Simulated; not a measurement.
# Charge state +2 of Sc_i (4-fold void) in MgSc2S4 (Fd-3m), part 2 of 2

Aim: the structure, spin and electronic states of Sc_i (4-fold void) in MgSc2S4 (Fd-3m) with charge +2. The model is a cell of 56 host atoms with 1 Sc put in.

Plane-wave PAW DFT, PBEsol; relaxation and single points of a defect supercell at fixed charge in a uniform background.

So far: The starting structure; Geometry, PBEsol.

## Step 3: Single point

Level of this step: plane-wave PAW DFT, PBEsol; single point of a charged defect supercell on the structure relaxed with PBEsol.

The relaxed structure is kept and the sampling changed to a 2×2×2 shifted mesh. This run also reports how far each state near the gap is spread, and the spin density at the nuclei.

The sampling is now a 2×2×2 shifted mesh.

Contents of qp2_M1.point/input.yaml:

```yaml
crystal:
  checkpoint: "../qp2_M1.relax.run"
  host: checkpoint
total_charge: 2
basis:
  ecutwfc: 420
  xc_grid: 2
hamiltonian:
  xc: pbesol
kpoints:
  mp_grid: { grid: [2, 2, 2], shift: [0.5, 0.5, 0.5] }
magnetization:
  spin_polarized: true
  initial_magnetization: 1
  spin_locking: { lock_magnetization: hard }
scf:
  occupations: { method: fermi_dirac, width: 0.01 }
  max_iter: 60
output:
  forces: true
  eigenvalues: true
  charged_corrections:
    epsilon: 6.61
    static_epsilon: 15.67
    defect_position: [0.161988, 0.125, 0.088012]
  eigenstates: { localisation: true }
  populations: true
  efg: {}
checkpoint:
  read: "../qp2_M1.relax.run"
  write: "../qp2_M1.point.run"
  compress: false
  write_wavefunctions: false
  write_every: 100000
```

Run with:

```console
dft run input.yaml --threads 4 --pin off --max-ram 14131MiB --backend cpu --events-out ev --progress --plain --runs-dir out
```

Numbers of over 12 decimals in the logs are rounded to 6 here.

What it wrote:

```text
[...]
crystal.checkpoint: the structure is that of <dir>, a `relax` run, at its step 7: its result, under pbesol at a charge of 2 e; 57 atoms read, 0 with a starting moment; crystal.structure_sha256 for this input is
[...]
Crystal: 57 atoms, lattice volume = 1184.527 Å³
Basis set: ecut = 420 eV, 23031 PW (Γ), exchange–correlation on 144×144×144 points (8 copies of the dense FFT grid, shifted against one another)
Bands: 286, of which v1, the nominal top of the filled ones, is band 229 counted from 1 (228 counted from 0)
Symmetry: 1 space group operations
[...]
k-points: 4 of 8 (time reversal used)
[...]
Starting moments: Σ|m| = 1 μB on 57 of 57 sites; this step starts from the density that it was given
[...]
SCF iter   8: F=-79624.726656 eV  HF=-79624.726656 eV  |F-HF|=2.10e-9  |Δ(HF+E_count)|=   1.91e-8  Δρ=2.73e-7 (↑2.73e-7 ↓2.60e-7)  dr2=5.69e-9  dr2_m=3.23e-11  M=1.000 μB ∫|m|=1.089 μB  ethr=1.32e-11  ⟨swp⟩=3.0  Hψ=5197  notcnv=0
SCF 1 converged in 8 iterations: F = -79624.726656 eV  dr2 = 5.69e-9
[...]
SCF converged after 8 iterations
Stability checked in part: among states of this total moment the steps that led to this state did not find it unstable. No probe was made; neither looks for a lower state of another moment (fixed_total_moment; see scf.lower_state_search)
Magnetization: 1.0000 μB (229.0000 up, 228.0000 down)
Absolute magnetization: 1.0884 μB (∫|ρ↑−ρ↓|, with the PAW one-centre terms)
[...]
Per-site moments (μB) at R_I (Å): [(0.00875456, 0.931335), (0.00264146, 0.996204), (0.00265727, 0.996655), [... 54 left out ...]
Free energy (F): -79624.726656 eV
[...]
Internal energy: -79624.726656 eV  (E = F + TS)
E sigma→0 (E₀):  -79624.726656 eV
Fermi energy:    7.689785 (↑ 7.777042, ↓ 6.937856) eV
[...]
--- Forces (eV/Å), atoms counted from 1 ---
  atom   1  Mg     0.00265087    -0.00308472    -0.01156274
  atom   2  Mg    -0.00258301    -0.00344370    -0.00391244
  [... 2 atoms left out ...]
  atom   5  Mg     0.01070296     0.01197659    -0.00963403
  [... 11 atoms left out ...]
  atom  17  Sc    -0.00149133    -0.00163578    -0.00338488
  [... 7 atoms left out ...]
  atom  25  S      0.00647738     0.00397514     0.00918314
  [... 9 atoms left out ...]
  atom  35  S     -0.00763465    -0.00502101    -0.00409352
  [... 1 atom left out ...]
  atom  37  S      0.00050159     0.00217305     0.00863356
  [... 8 atoms left out ...]
  atom  46  S     -0.00897344    -0.00285831    -0.00526039
  [... 2 atoms left out ...]
  atom  49  S     -0.01009578    -0.00656237    -0.00441436
  [... 3 atoms left out ...]
  atom  53  S      0.00230081    -0.00052120     0.00651621
  [... 3 atoms left out ...]
  atom  57  Sc    -0.01068866     0.00064862     0.01731360
  max |Σ_I F_I| component: 7.91e-6 eV/Å
--- PAW observables at the nuclei: V_zz in 10²¹ V/m², potentials from the cell's mean, atoms counted from 1 ---
  atom   1  Mg V_zz =    -2.864896   η = 0.0315   by run symmetry: allowed
            electrostatic potential = -1100.753469 V   contact ρ = 7763.917392 e/Å³   contact ρ_s (e/Å³): all electrons +0.242018, valence +0.242157
  [... 6 lines on atoms farther from the defect left out ...]
  atom   5  Mg V_zz =    -2.862393   η = 0.0411   by run symmetry: allowed
[...]
atom  17  Sc V_zz =    -1.204975   η = 0.0396   by run symmetry: allowed
[...]
atom  25  S  V_zz =    +3.065326   η = 0.6831   by run symmetry: allowed
[...]
atom  35  S  V_zz =    +3.092246   η = 0.6850   by run symmetry: allowed
[...]
atom  37  S  V_zz =    +3.094265   η = 0.6903   by run symmetry: allowed
[...]
atom  46  S  V_zz =    +3.085569   η = 0.6848   by run symmetry: allowed
[...]
atom  49  S  V_zz =    +3.056654   η = 0.6860   by run symmetry: allowed
[...]
atom  53  S  V_zz =    +3.078469   η = 0.6830   by run symmetry: allowed
[...]
atom  57  Sc V_zz =    -1.278013   η = 0.0063   by run symmetry: allowed
[...]
--- Charged-cell corrections in eV (Makov–Payne, q = +2.000 e, ε = 6.610 of the electrons, 15.670 with the ions) ---
[...]
E_corr1          = +1.168343  (monopole, q²α_M/2εL)
  F Makov-Payne    = n/a  (the rows are of the electrons' constant alone; dft place-levels tells what screens the charge)
[...]
--- Band table (eV; the first three rows and the last of 8) ---
[...]
[... further k-points left out ...]
--- Löwdin populations: 57 sites ---
  site symbol       q [e]    m [muB]
     0     Mg      8.5324     0.0032
     1     Mg      8.5534     0.0046
  [... 2 atoms left out ...]
     4     Mg      8.5324     0.0032
  [... 11 atoms left out ...]
    16     Sc     10.1765     0.0497
  [... 7 atoms left out ...]
    24      S      6.6261     0.0009
  [... 9 atoms left out ...]
    34      S      6.6295     0.0008
  [... 1 atom left out ...]
    36      S      6.6307     0.0008
  [... 8 atoms left out ...]
    45      S      6.6283     0.0008
  [... 2 atoms left out ...]
    48      S      6.6253     0.0009
  [... 3 atoms left out ...]
    52      S      6.6271     0.0008
  [... 3 atoms left out ...]
    56     Sc     10.4080     0.3890
  spilling = 0.004938 (of n_electrons = 457.000000)
```

Run time: 3.6 min. Hardware: 4 threads of Arm Neoverse V1, shared host; peak memory 6.4 GiB.

Under PBEsol at a 2×2×2 shifted mesh the largest force component on this structure is 0.03 eV/Å.

States next to the filling edge at the first k-point, on the run's own zero (eigenstates.tsv). The participation number counts the atoms that a state is spread over, of 57; bands count from 0.

```tsv
spin	band	energy (eV)	occupation	participation	largest share on	share
down	222	5.638	1.00	28.9	S32	0.07
down	223	5.638	1.00	28.9	S32	0.07
down	224	5.692	1.00	15.8	S36	0.10
down	225	5.811	1.00	31.3	S30	0.05
down	226	6.044	1.00	36.8	S32	0.04
down	227	6.044	1.00	36.8	S32	0.04
down	228	7.770	0.00	20.1	Sc57	0.16
down	229	8.010	0.00	23.1	Sc57	0.12
down	230	8.011	0.00	23.1	Sc57	0.12
down	231	8.305	0.00	31.0	Sc12	0.05
down	232	8.305	0.00	31.0	Sc21	0.05
up	223	5.633	1.00	28.9	S32	0.07
up	224	5.690	1.00	15.8	S36	0.10
up	225	5.808	1.00	31.3	S30	0.05
up	226	6.041	1.00	36.7	S32	0.04
up	227	6.041	1.00	36.7	S32	0.04
up	228	7.537	1.00	11.2	Sc57	0.27
up	229	7.968	0.00	20.5	Sc57	0.14
up	230	7.969	0.00	20.5	Sc57	0.14
up	231	8.283	0.00	30.6	Sc17	0.05
up	232	8.284	0.00	30.6	Sc21	0.06
up	233	8.389	0.00	31.5	Sc12	0.08
```

Under PBEsol at the first k-point of a 2×2×2 shifted mesh, the highest filled state is spin up, spread over 11 of 57 atoms, and the lowest empty one, 0.23 eV above it, is spin down, spread over 20 of 57 atoms.

Valence electrons by atom (Löwdin), nearest atoms first, with the excess over far atoms of the same element, which can also hold differences between inequivalent host sites (the log counts sites from 0):

```tsv
atom	distance from the centre (Å)	electrons	excess
Sc57	0.53	10.408	0.254
S25	2.26	6.626	-0.051
S49	2.27	6.625	-0.052
S46	2.67	6.628	-0.049
S53	2.67	6.627	-0.050
Mg5	2.82	8.532	-0.021
Mg1	2.83	8.532	-0.021
S37	3.02	6.631	-0.046
```

The largest moments in the atoms' spheres: Sc57 0.24, Sc9 0.03, Sc11 0.03, Sc10 0.03, Sc17 0.03, Sc21 0.03 μB.

Isotropic hyperfine couplings from the contact spin densities (Fermi contact term with core polarisation, no dipolar part), the largest:

```tsv
atom	isotope	distance from the centre (Å)	contact spin density (e/Å³)	A (MHz)
Sc57	45Sc	0.53	0.0909	14.6
Mg1	25Mg	2.83	0.242	-9.8
Mg5	25Mg	2.82	0.241	-9.8
Mg4	25Mg	5.43	0.104	-4.2
Mg6	25Mg	5.43	0.104	-4.2
Mg7	25Mg	5.80	0.104	-4.2
Mg3	25Mg	5.78	0.103	-4.2
Mg2	25Mg	6.13	0.103	-4.2
Mg8	25Mg	6.13	0.103	-4.2
Sc17	45Sc	3.22	-0.0194	-3.1
```

## Step 4: Summary of results

```json
{
  "charge": "+2",
  "total moment": "1.00 μB, locked in the input",
  "energy gained in the first finished relaxation of this state as set up": "3.79 eV, from the start as set up",
  "largest displacement from the places given at the start": "0.54 Å",
  "neighbours of Sc57": "S 2.61, S 2.61, S 2.62, S 2.62, S 2.62, S 2.62 Å",
  "highest filled state at the first k-point": "spin up, spread over 11 of 57 atoms",
  "lowest empty state at the first k-point": "0.23 eV above it, spin down, spread over 20 of 57 atoms",
  "largest contact hyperfine coupling": "14.6 MHz (45Sc, Sc57)"
}
```

**Reading.** At charge +2 the cell relaxes by 3.79 eV from its start (a figure that depends in part on that start) in its first finished relaxation; after the last one (PBEsol) atoms stand up to 0.54 Å from the places given at the start; at the first k-point the highest filled state is spread over 11 of 57 atoms and the lowest empty one lies 0.23 eV above it. The energy fell by 3.787 eV from the randomly displaced start; against the sites as typed, Sc57 ends farthest off, by 0.54 Å, once the mean shift is taken out. What this leaves open: PBEsol makes the gap too small and tends to spread out bound carriers.

[Logs are printed without paths, hosts, clocks, repeated set-up lines and the standing remarks that a program may print on its own settings, such as how far it seeks lower states.]

[Hosts, paths, dates, database ids (printed as entryN), source tags and the programs' standing remarks are cut or masked in the printed files.]

[A defect's name tells the site on which it was built; relaxed atoms can leave that site.]

[For some hosts the program warned that the k-mesh of the response run may be too coarse for force constants and the static dielectric constant; such warnings are not shown here.]
